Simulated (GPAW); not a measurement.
**A GW run on MgSe (Fm-3m) in GPAW, with inputs changed**

Aim: change inputs of a GW run on MgSe (Fm-3m) and see what moves.

Method: PBE and many-body steps on it, plane waves, in GPAW 26.7.0.

The database entry behind the starting cell differs from later determinations by our own check (0.1 to 0.3 % short, probably kX units), so it need not match the best structure at ambient conditions.

## (1) Set-up

It takes space group Fm-3m (No. 225, cubic). Conventional cell: a = 5.451 Å, b = 5.451 Å, c = 5.451 Å, α = 90.00°, β = 90.00°, γ = 90.00°. Mg has 6 Se at 2.73 Å nearest. Nearest to Se lie 6 Mg at 2.73 Å. Farther neighbours and most contacts between anions are not listed.

Structure file:

```xyz
2
Lattice="0.0000 2.7255 2.7255 2.7255 0.0000 2.7255 2.7255 2.7255 0.0000" Properties=species:S:1:pos:R:3 pbc="T T T"
Mg    0.0000    0.0000    0.0000
Se    2.7255    2.7255    2.7255
```

The cell and positions come from the Crystallography Open Database and are kept as given unless a step says otherwise.

## (2) Base

This step: GPAW 26.7.0; G0W0 on PBE, plane waves, PAW.

G0W0 replaces the xc potential by the self-energy, built once from these orbitals. Only a window of levels is corrected, while the sums run over the empty bands that the input names.

Input file run.py:

```python
import json
import numpy as np
from gpaw.mpi import world
from gpaw.response.g0w0 import G0W0

gw = G0W0('full.gpw',
    filename='gw',
    kpts=[0, 5],
    bands=(6, 10),
    ecut=125,
    nbands=128,
    integrate_gamma='WS',
    ppa=True)
gw.calculate()
res = {mode: {k: v for k, v in r.items() if k != 'sigma_eskwn'}
       for mode, r in gw.all_results.items()}

if world.rank == 0:
    with open('result.json', 'w') as f:
        json.dump(res, f, default=lambda x: x.tolist())
```

Command:

```sh
$ mpirun -n 4 gpaw python run.py
```

Numbers of over 12 decimals in the logs are rounded to 6 here.

The program printed:

```text
Using integrator: PointIntegrator
FrequencyGridDescriptor(from 0.000+0.000j to 0.000+27.211j eV, 2 points)
Nonperiodic BCs:  [False False False]
Using integrator: PointIntegrator
FrequencyGridDescriptor(from 0.000+0.000j to 0.000+27.211j eV, 2 points)
Nonperiodic BCs:  [False False False]
  ___  _ _ _
 |   || | | |
 | | || | | |
 |__ ||_____|
 |___|

BZ k-points: Symmetries present (total): 48

  [... matrices ...]
64 k-points: 4 x 4 x 4 Monkhorst-Pack grid + [1/8,1/8,1/8]
8 k-points in the irreducible part of the Brillouin zone
       k-points in crystal coordinates                weights
   0:     0.00000000    0.00000000    0.00000000          1/64
   1:     0.25000000    0.25000000    0.00000000          6/64
   2:     0.25000000    0.25000000    0.25000000          8/64
   3:     0.50000000    0.25000000   -0.25000000          6/64
   4:     0.50000000    0.25000000    0.25000000         12/64
   5:     0.50000000    0.50000000    0.00000000          3/64
   6:     0.50000000    0.50000000    0.25000000         24/64
   7:     0.50000000    0.50000000    0.50000000          4/64

Distributing spins, k-points and bands (1 x 2 x 4) over 4 processes
Number of blocks: 1

Quasi particle states:
k-points (IBZ indices): [0, 5]
Band range: (6, 10)
  [... matrices ...]
Computational parameters:
Plane wave cut-off: 125 eV
Number of bands: 128
Coulomb cutoff: None
Broadening: 0.1 eV

fxc modes: GW
Kernel: RPA
Using Godby-Needs plasmon-pole approximation:
  Fitting energy: i*E0, E0 = 1.000 Hartree
Summing all q:

Calculating screened Coulomb potential
No Coulomb truncation
FrequencyGridDescriptor(from 0.000+0.000j to 0.000+27.211j eV, 2 points)
Removing empty qpoint cache files...

Calculating chi0 body with:
    Ground state adapter containing:
    Number of spins: 1
    Number of kpoints: 64
    Number of irreducible kpoints: 8
    Number of completely occupied states: 8
    Number of partially occupied states: 8
    Occupied states memory: 0.9765625 M / cpu

    Linear response parametrization:
    q_c: [0.0, 0.0, 0.0]
    Number of frequency points: 2
    Planewave cutoff: 125.0
    Number of bands: 128
    Number of planewaves: 137
    Broadening (eta): 1e-06
    comm.size: 4
    kncomm.size: 4
    blockcomm.size: 1

    Memory estimate of potentially large arrays:
        chi0_wGG: 0.572784 M / cpu
Integrating chi0 body.

Symmetries of q_c:
    Direct symmetries (Uq -> q): 48
    Indirect symmetries (TUq -> q): 0
In total 48 allowed symmetries.

  [... matrices ...]
8 groups of equivalent kpoints. 87.5% reduction.

Integral kind: response function
Integrating chi0 head and wings.

Symmetries of q_c:
    Direct symmetries (Uq -> q): 48
    Indirect symmetries (TUq -> q): 0
In total 48 allowed symmetries.

  [... matrices ...]
8 groups of equivalent kpoints. 87.5% reduction.

Integral kind: response function wings

Calculating chi0 body with:
    Ground state adapter containing:
    Number of spins: 1
    Number of kpoints: 64
    Number of irreducible kpoints: 8
    Number of completely occupied states: 8
    Number of partially occupied states: 8
    Occupied states memory: 0.9765625 M / cpu

    Linear response parametrization:
[... the further q-points ...]

Results:
f:      Occupation numbers
eps:     KS-eigenvalues [eV]
vxc:     KS vxc [eV]
exx:     Exact exchange [eV]
sigma:   Self-energies [eV]
dsigma:  Self-energy derivatives
Z:       Renormalization factors
qp:      QP-energies [eV]

k-point 0 (0): (0.000, 0.000, 0.000)                GW
band       f     eps     vxc     exx   sigma  dsigma       Z      qp
                                                                   GW
   6   1.000   4.958 -15.182 -17.781   1.594  -0.259   0.794   4.160
   7   1.000   4.958 -15.182 -17.781   1.594  -0.259   0.794   4.160
   8   0.000   7.580 -13.074  -8.703  -3.738  -0.227   0.815   8.095
   9   0.000  12.387  -9.471  -4.731  -4.391  -0.237   0.808  12.668

k-point 1 (5): (0.500, 0.500, 0.000)                GW
band       f     eps     vxc     exx   sigma  dsigma       Z      qp
                                                                   GW
   6   1.000   3.175 -13.664 -16.892   1.991  -0.273   0.785   2.203
   7   1.000   3.175 -13.664 -16.892   1.991  -0.273   0.785   2.203
   8   0.000   6.780 -10.812  -6.896  -3.547  -0.227   0.815   7.081
   9   0.000   8.925  -8.576  -4.563  -3.851  -0.221   0.819   9.058
```

Run time: 16 s. Hardware: 4 MPI ranks of Arm Neoverse V2, shared host; peak memory 1 GiB; 64 s of CPU time.

This step gave:

| Property | Result |
| --- | --- |
| G0W0 gap on the points computed | 2.921 eV |
| least direct G0W0 gap on the computed points | 3.935 eV |
| Z at the valence top | 0.7941 |
| Z at the conduction bottom | 0.8152 |
| starting gap on the mesh | 1.822 eV |
| k of the valence top | 0, 0, 0 |
| k of the conduction bottom | 0.5, 0.5, 0 |

The gap on the mesh goes from 1.82 eV to 2.92 eV, a correction of +1.10 eV.

## (3) Treatment of q = 0

Edit run.py of step 2 so:

```diff
@@ -11,3 +11,3 @@
     nbands=128,
-    integrate_gamma='WS',
+    integrate_gamma='1BZ',
     ppa=True)
```

Command:

```sh
$ mpirun -n 4 gpaw python run.py
```

The program printed:

```text
Using integrator: PointIntegrator
FrequencyGridDescriptor(from 0.000+0.000j to 0.000+27.211j eV, 2 points)
Nonperiodic BCs:  [False False False]
Using integrator: PointIntegrator
FrequencyGridDescriptor(from 0.000+0.000j to 0.000+27.211j eV, 2 points)
Nonperiodic BCs:  [False False False]
  ___  _ _ _
 |   || | | |
 | | || | | |
 |__ ||_____|
 |___|

BZ k-points: Symmetries present (total): 48

  [... matrices ...]
64 k-points: 4 x 4 x 4 Monkhorst-Pack grid + [1/8,1/8,1/8]
8 k-points in the irreducible part of the Brillouin zone
       k-points in crystal coordinates                weights
   0:     0.00000000    0.00000000    0.00000000          1/64
   1:     0.25000000    0.25000000    0.00000000          6/64
   2:     0.25000000    0.25000000    0.25000000          8/64
[...]
6:     0.50000000    0.50000000    0.25000000         24/64
   7:     0.50000000    0.50000000    0.50000000          4/64

Distributing spins, k-points and bands (1 x 2 x 4) over 4 processes
Number of blocks: 1

Quasi particle states:
k-points (IBZ indices): [0, 5]
Band range: (6, 10)
  [... matrices ...]
Computational parameters:
Plane wave cut-off: 125 eV
Number of bands: 128
Coulomb cutoff: None
Broadening: 0.1 eV

fxc modes: GW
Kernel: RPA
Using Godby-Needs plasmon-pole approximation:
  Fitting energy: i*E0, E0 = 1.000 Hartree
Summing all q:

Calculating screened Coulomb potential
No Coulomb truncation
FrequencyGridDescriptor(from 0.000+0.000j to 0.000+27.211j eV, 2 points)
Removing empty qpoint cache files...

Calculating chi0 body with:
    Ground state adapter containing:
    Number of spins: 1
    Number of kpoints: 64
    Number of irreducible kpoints: 8
    Number of completely occupied states: 8
    Number of partially occupied states: 8
[...]
Number of frequency points: 2
    Planewave cutoff: 125.0
    Number of bands: 128
    Number of planewaves: 137
    Broadening (eta): 1e-06
    comm.size: 4
    kncomm.size: 4
    blockcomm.size: 1

    Memory estimate of potentially large arrays:
        chi0_wGG: 0.572784 M / cpu
Integrating chi0 body.

Symmetries of q_c:
    Direct symmetries (Uq -> q): 48
    Indirect symmetries (TUq -> q): 0
In total 48 allowed symmetries.

  [... matrices ...]
8 groups of equivalent kpoints. 87.5% reduction.

Integral kind: response function
Integrating chi0 head and wings.

Symmetries of q_c:
    Direct symmetries (Uq -> q): 48
    Indirect symmetries (TUq -> q): 0
In total 48 allowed symmetries.

  [... matrices ...]
8 groups of equivalent kpoints. 87.5% reduction.

Integral kind: response function wings

Calculating chi0 body with:
    Ground state adapter containing:
    Number of spins: 1
    Number of kpoints: 64
    Number of irreducible kpoints: 8
    Number of completely occupied states: 8
    Number of partially occupied states: 8
    Occupied states memory: 0.9765625 M / cpu

    Linear response parametrization:
[... the further q-points ...]

Results:
f:      Occupation numbers
eps:     KS-eigenvalues [eV]
vxc:     KS vxc [eV]
exx:     Exact exchange [eV]
sigma:   Self-energies [eV]
dsigma:  Self-energy derivatives
Z:       Renormalization factors
qp:      QP-energies [eV]

k-point 0 (0): (0.000, 0.000, 0.000)                GW
band       f     eps     vxc     exx   sigma  dsigma       Z      qp
                                                                   GW
   6   1.000   4.958 -15.182 -17.781   1.550  -0.258   0.795   4.124
   7   1.000   4.958 -15.182 -17.781   1.551  -0.258   0.795   4.125
   8   0.000   7.580 -13.074  -8.703  -3.741  -0.226   0.816   8.093
[...]
k-point 1 (5): (0.500, 0.500, 0.000)                GW
band       f     eps     vxc     exx   sigma  dsigma       Z      qp
                                                                   GW
[...]
8   0.000   6.780 -10.812  -6.896  -3.526  -0.225   0.816   7.098
   9   0.000   8.925  -8.576  -4.563  -3.821  -0.219   0.820   9.084
```

Wall time 2.3 min (4 MPI ranks); peak memory 1.1 GiB; 9.4 min of CPU time.

This step gave:

```yaml
g0w0_gap_on_the_points_computed: 2.973 eV
least_direct_g0w0_gap_on_the_computed_points: 3.969 eV
z_at_the_valence_top: 0.7951
z_at_the_conduction_bottom: 0.8162
starting_gap_on_the_mesh: 1.822 eV
k_of_the_valence_top: 0, 0, 0
k_of_the_conduction_bottom: 0.5, 0.5, 0
```

Against G0W0 in GPAW (4×4×4 mesh, 128 bands, screening to 125 eV, Godby-Needs plasmon pole), the gap moves by +0.052 eV.

## (4) Fit frequency of the plasmon pole

Edit run.py of step 3 so:

```diff
@@ -11,4 +11,5 @@
     nbands=128,
-    integrate_gamma='1BZ',
-    ppa=True)
+    integrate_gamma='WS',
+    ppa=True,
+    E0=50.0)
 gw.calculate()
```

Command:

```sh
$ mpirun -n 4 gpaw python run.py
```

The program printed:

```text
Using integrator: PointIntegrator
FrequencyGridDescriptor(from 0.000+0.000j to 0.000+50.000j eV, 2 points)
Nonperiodic BCs:  [False False False]
Using integrator: PointIntegrator
FrequencyGridDescriptor(from 0.000+0.000j to 0.000+50.000j eV, 2 points)
Nonperiodic BCs:  [False False False]
  ___  _ _ _
 |   || | | |
 | | || | | |
 |__ ||_____|
 |___|

BZ k-points: Symmetries present (total): 48

  [... matrices ...]
64 k-points: 4 x 4 x 4 Monkhorst-Pack grid + [1/8,1/8,1/8]
8 k-points in the irreducible part of the Brillouin zone
[...]
GW
   6   1.000   4.958 -15.182 -17.781   1.510  -0.245   0.803   4.084
   7   1.000   4.958 -15.182 -17.781   1.510  -0.245   0.803   4.084
   8   0.000   7.580 -13.074  -8.703  -3.818  -0.216   0.822   8.035
[...]
k-point 1 (5): (0.500, 0.500, 0.000)                GW
band       f     eps     vxc     exx   sigma  dsigma       Z      qp
                                                                   GW
[...]
8   0.000   6.780 -10.812  -6.896  -3.643  -0.214   0.823   7.004
   9   0.000   8.925  -8.576  -4.563  -3.933  -0.209   0.827   8.993
```

Wall time 16 s (4 MPI ranks); peak memory 1 GiB.

This step gave:

- G0W0 gap on the points computed: 2.921 eV
- least direct G0W0 gap on the computed points: 3.951 eV
- starting gap on the mesh: 1.822 eV
- k of the valence top: 0, 0, 0
- k of the conduction bottom: 0.5, 0.5, 0

Against G0W0 in GPAW (4×4×4 mesh, 128 bands, screening to 125 eV, Godby-Needs plasmon pole), the gap moves by −0.0002 eV.

## (5) Low response cutoff

Edit run.py of step 4 so:

```diff
@@ -9,7 +9,6 @@
     bands=(6, 10),
-    ecut=125,
+    ecut=10,
     nbands=128,
     integrate_gamma='WS',
-    ppa=True,
-    E0=50.0)
+    ppa=True)
 gw.calculate()
```

Command:

```sh
$ mpirun -n 4 gpaw python run.py
```

The program printed:

```text
Using integrator: PointIntegrator
FrequencyGridDescriptor(from 0.000+0.000j to 0.000+27.211j eV, 2 points)
Nonperiodic BCs:  [False False False]
Using integrator: PointIntegrator
FrequencyGridDescriptor(from 0.000+0.000j to 0.000+27.211j eV, 2 points)
Nonperiodic BCs:  [False False False]
  ___  _ _ _
 |   || | | |
 | | || | | |
 |__ ||_____|
 |___|

BZ k-points: Symmetries present (total): 48

  [... matrices ...]
64 k-points: 4 x 4 x 4 Monkhorst-Pack grid + [1/8,1/8,1/8]
8 k-points in the irreducible part of the Brillouin zone
       k-points in crystal coordinates                weights
   0:     0.00000000    0.00000000    0.00000000          1/64
   1:     0.25000000    0.25000000    0.00000000          6/64
   2:     0.25000000    0.25000000    0.25000000          8/64
[...]
6:     0.50000000    0.50000000    0.25000000         24/64
   7:     0.50000000    0.50000000    0.50000000          4/64

Distributing spins, k-points and bands (1 x 2 x 4) over 4 processes
Number of blocks: 1

Quasi particle states:
k-points (IBZ indices): [0, 5]
Band range: (6, 10)
  [... matrices ...]
Computational parameters:
Plane wave cut-off: 10 eV
Number of bands: 128
Coulomb cutoff: None
Broadening: 0.1 eV

fxc modes: GW
Kernel: RPA
Using Godby-Needs plasmon-pole approximation:
  Fitting energy: i*E0, E0 = 1.000 Hartree
Summing all q:

Calculating screened Coulomb potential
No Coulomb truncation
FrequencyGridDescriptor(from 0.000+0.000j to 0.000+27.211j eV, 2 points)
Removing empty qpoint cache files...

Calculating chi0 body with:
    Ground state adapter containing:
    Number of spins: 1
    Number of kpoints: 64
    Number of irreducible kpoints: 8
    Number of completely occupied states: 8
    Number of partially occupied states: 8
[...]
Number of frequency points: 2
    Planewave cutoff: 10.0
    Number of bands: 128
    Number of planewaves: 1
    Broadening (eta): 1e-06
    comm.size: 4
    kncomm.size: 4
    blockcomm.size: 1

    Memory estimate of potentially large arrays:
        chi0_wGG: 3.0517578125e-05 M / cpu
Integrating chi0 body.

Symmetries of q_c:
    Direct symmetries (Uq -> q): 48
    Indirect symmetries (TUq -> q): 0
In total 48 allowed symmetries.

  [... matrices ...]
8 groups of equivalent kpoints. 87.5% reduction.

Integral kind: response function
Integrating chi0 head and wings.

Symmetries of q_c:
    Direct symmetries (Uq -> q): 48
    Indirect symmetries (TUq -> q): 0
In total 48 allowed symmetries.

  [... matrices ...]
8 groups of equivalent kpoints. 87.5% reduction.

Integral kind: response function wings

Calculating chi0 body with:
    Ground state adapter containing:
    Number of spins: 1
    Number of kpoints: 64
    Number of irreducible kpoints: 8
    Number of completely occupied states: 8
    Number of partially occupied states: 8
    Occupied states memory: 0.9765625 M / cpu

    Linear response parametrization:
[... the further q-points ...]

Results:
f:      Occupation numbers
eps:     KS-eigenvalues [eV]
vxc:     KS vxc [eV]
exx:     Exact exchange [eV]
sigma:   Self-energies [eV]
dsigma:  Self-energy derivatives
Z:       Renormalization factors
qp:      QP-energies [eV]

k-point 0 (0): (0.000, 0.000, 0.000)                GW
band       f     eps     vxc     exx   sigma  dsigma       Z      qp
                                                                   GW
   6   1.000   4.958 -15.182 -17.781   2.410  -0.197   0.835   4.801
   7   1.000   4.958 -15.182 -17.781   2.410  -0.197   0.835   4.801
   8   0.000   7.580 -13.074  -8.703  -2.968  -0.193   0.838   8.756
[...]
k-point 1 (5): (0.500, 0.500, 0.000)                GW
band       f     eps     vxc     exx   sigma  dsigma       Z      qp
                                                                   GW
[...]
8   0.000   6.780 -10.812  -6.896  -2.820  -0.196   0.836   7.696
   9   0.000   8.925  -8.576  -4.563  -3.179  -0.195   0.837   9.624
```

Wall time 9.2 s (4 MPI ranks); peak memory 0.96 GiB; 36 s of CPU time.

Numbers from this step:

- G0W0 gap on the points computed: 2.896 eV
- least direct G0W0 gap on the computed points: 3.955 eV
- Z at the valence top: 0.8351
- Z at the conduction bottom: 0.8360
- starting gap on the mesh: 1.822 eV
- k of the valence top: 0, 0, 0
- k of the conduction bottom: 0.5, 0.5, 0

## (6) Fewer bands

Edit run.py of step 5 so:

```diff
@@ -9,4 +9,4 @@
     bands=(6, 10),
-    ecut=10,
-    nbands=128,
+    ecut=125,
+    nbands=18,
     integrate_gamma='WS',
```

Command:

```sh
$ mpirun -n 4 gpaw python run.py
```

The program printed:

```text
Using integrator: PointIntegrator
FrequencyGridDescriptor(from 0.000+0.000j to 0.000+27.211j eV, 2 points)
Nonperiodic BCs:  [False False False]
Using integrator: PointIntegrator
FrequencyGridDescriptor(from 0.000+0.000j to 0.000+27.211j eV, 2 points)
Nonperiodic BCs:  [False False False]
  ___  _ _ _
 |   || | | |
 | | || | | |
 |__ ||_____|
 |___|

BZ k-points: Symmetries present (total): 48

  [... matrices ...]
64 k-points: 4 x 4 x 4 Monkhorst-Pack grid + [1/8,1/8,1/8]
8 k-points in the irreducible part of the Brillouin zone
       k-points in crystal coordinates                weights
   0:     0.00000000    0.00000000    0.00000000          1/64
   1:     0.25000000    0.25000000    0.00000000          6/64
   2:     0.25000000    0.25000000    0.25000000          8/64
[...]
6:     0.50000000    0.50000000    0.25000000         24/64
   7:     0.50000000    0.50000000    0.50000000          4/64

Distributing spins, k-points and bands (1 x 2 x 4) over 4 processes
Number of blocks: 1

Quasi particle states:
k-points (IBZ indices): [0, 5]
Band range: (6, 10)
  [... matrices ...]
Computational parameters:
Plane wave cut-off: 125 eV
Number of bands: 18
Coulomb cutoff: None
Broadening: 0.1 eV

fxc modes: GW
Kernel: RPA
Using Godby-Needs plasmon-pole approximation:
  Fitting energy: i*E0, E0 = 1.000 Hartree
Summing all q:

Calculating screened Coulomb potential
No Coulomb truncation
FrequencyGridDescriptor(from 0.000+0.000j to 0.000+27.211j eV, 2 points)
Removing empty qpoint cache files...

Calculating chi0 body with:
    Ground state adapter containing:
    Number of spins: 1
    Number of kpoints: 64
    Number of irreducible kpoints: 8
    Number of completely occupied states: 8
    Number of partially occupied states: 8
[...]
Number of frequency points: 2
    Planewave cutoff: 125.0
    Number of bands: 18
    Number of planewaves: 137
    Broadening (eta): 1e-06
    comm.size: 4
    kncomm.size: 4
    blockcomm.size: 1

    Memory estimate of potentially large arrays:
        chi0_wGG: 0.572784 M / cpu
Integrating chi0 body.

Symmetries of q_c:
    Direct symmetries (Uq -> q): 48
    Indirect symmetries (TUq -> q): 0
In total 48 allowed symmetries.

  [... matrices ...]
8 groups of equivalent kpoints. 87.5% reduction.

Integral kind: response function
Integrating chi0 head and wings.

Symmetries of q_c:
    Direct symmetries (Uq -> q): 48
    Indirect symmetries (TUq -> q): 0
In total 48 allowed symmetries.

  [... matrices ...]
8 groups of equivalent kpoints. 87.5% reduction.

Integral kind: response function wings

Calculating chi0 body with:
    Ground state adapter containing:
    Number of spins: 1
    Number of kpoints: 64
    Number of irreducible kpoints: 8
    Number of completely occupied states: 8
    Number of partially occupied states: 8
    Occupied states memory: 0.9765625 M / cpu

    Linear response parametrization:
[... the further q-points ...]

Results:
f:      Occupation numbers
eps:     KS-eigenvalues [eV]
vxc:     KS vxc [eV]
exx:     Exact exchange [eV]
sigma:   Self-energies [eV]
dsigma:  Self-energy derivatives
Z:       Renormalization factors
qp:      QP-energies [eV]

k-point 0 (0): (0.000, 0.000, 0.000)                GW
band       f     eps     vxc     exx   sigma  dsigma       Z      qp
                                                                   GW
   6   1.000   4.958 -15.182 -17.781   2.711  -0.246   0.803   5.048
   7   1.000   4.958 -15.182 -17.781   2.711  -0.246   0.803   5.048
   8   0.000   7.580 -13.074  -8.703  -2.798  -0.216   0.823   8.874
[...]
k-point 1 (5): (0.500, 0.500, 0.000)                GW
band       f     eps     vxc     exx   sigma  dsigma       Z      qp
                                                                   GW
[...]
8   0.000   6.780 -10.812  -6.896  -2.616  -0.216   0.822   7.848
   9   0.000   8.925  -8.576  -4.563  -2.868  -0.206   0.829   9.876
```

Wall time 5.7 s (4 MPI ranks); peak memory 0.9 GiB; 23 s of CPU time.

Numbers from this step:

| Item | Value |
| --- | --- |
| G0W0 gap on the points computed | 2.800 eV |
| least direct G0W0 gap on the computed points | 3.826 eV |
| Z at the valence top | 0.8026 |
| Z at the conduction bottom | 0.8221 |
| starting gap on the mesh | 1.822 eV |
| k of the valence top | 0, 0, 0 |
| k of the conduction bottom | 0.5, 0.5, 0 |

[end of part 1 of 2]

[Paths, hosts, dates, memory and timing lines, banners, echoed tables and standing remarks are left out of the program output.]

[Logs are printed without paths, hosts, clocks, repeated set-up lines and the standing remarks that a program may print on its own settings, such as how far it seeks lower states.]

[Runs of the session that timed out or met a known fault of the program may be left out.]

[Hosts, paths, dates, database ids (printed as entryN), source tags and the programs' standing remarks are cut or masked in the printed files.]
